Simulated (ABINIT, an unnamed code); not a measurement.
Planning a run of the unnamed code on MgF2 (Sellaite). The input:

```yaml
crystal:
  lattice:
    - [4.625, 0.0, 0.0]
    - [0.0, 4.625, 0.0]
    - [0.0, 0.0, 3.052]
  atoms:
    - { symbol: Mg, position: [0.0, 0.0, 0.0] }
    - { symbol: Mg, position: [0.5, 0.5, 0.5] }
    - { symbol: F, position: [0.303, 0.303, 0.0] }
    - { symbol: F, position: [0.197, 0.803, 0.5] }
    - { symbol: F, position: [0.697, 0.697, 0.0] }
    - { symbol: F, position: [0.803, 0.197, 0.5] }
kpoints:
  mp_grid: { grid: [6, 6, 8] }
hamiltonian:
  xc: pbesol
scf:
  occupations: { method: fixed }
dielectric: {}
```

```sh
dft run input.yaml --threads 4 --pin off --max-ram 7372MiB --backend cpu --events-out ev --progress --plain --runs-dir out
```

Question: Estimate wall time and host memory on 4 threads of Arm Neoverse V1, shared host.

It took 22 s; on shared hardware allow 11 s to 44 s. Peak host memory was 0.85 GiB.

[Paths, hosts, dates, memory and timing lines, banners, echoed tables and standing remarks are left out of the program output.]

[Logs are printed without paths, hosts, clocks, repeated set-up lines and the standing remarks that a program may print on its own settings, such as how far it seeks lower states.]

[Runs of the session that timed out or met a known fault of the program may be left out.]

[Hosts, paths, dates, database ids (printed as entryN), source tags and the programs' standing remarks are cut or masked in the printed files.]

[G0W0 gaps are taken among the corrected bands and points alone; a level outside them can change the order at an edge.]

[Where the unnamed code stands beside ABINIT at settings called matched, ABINIT's density can come from a denser mesh and the files from another edition; pairs whose starting gaps differed by over 0.03 eV were left out, so agreement reads better than it is.]
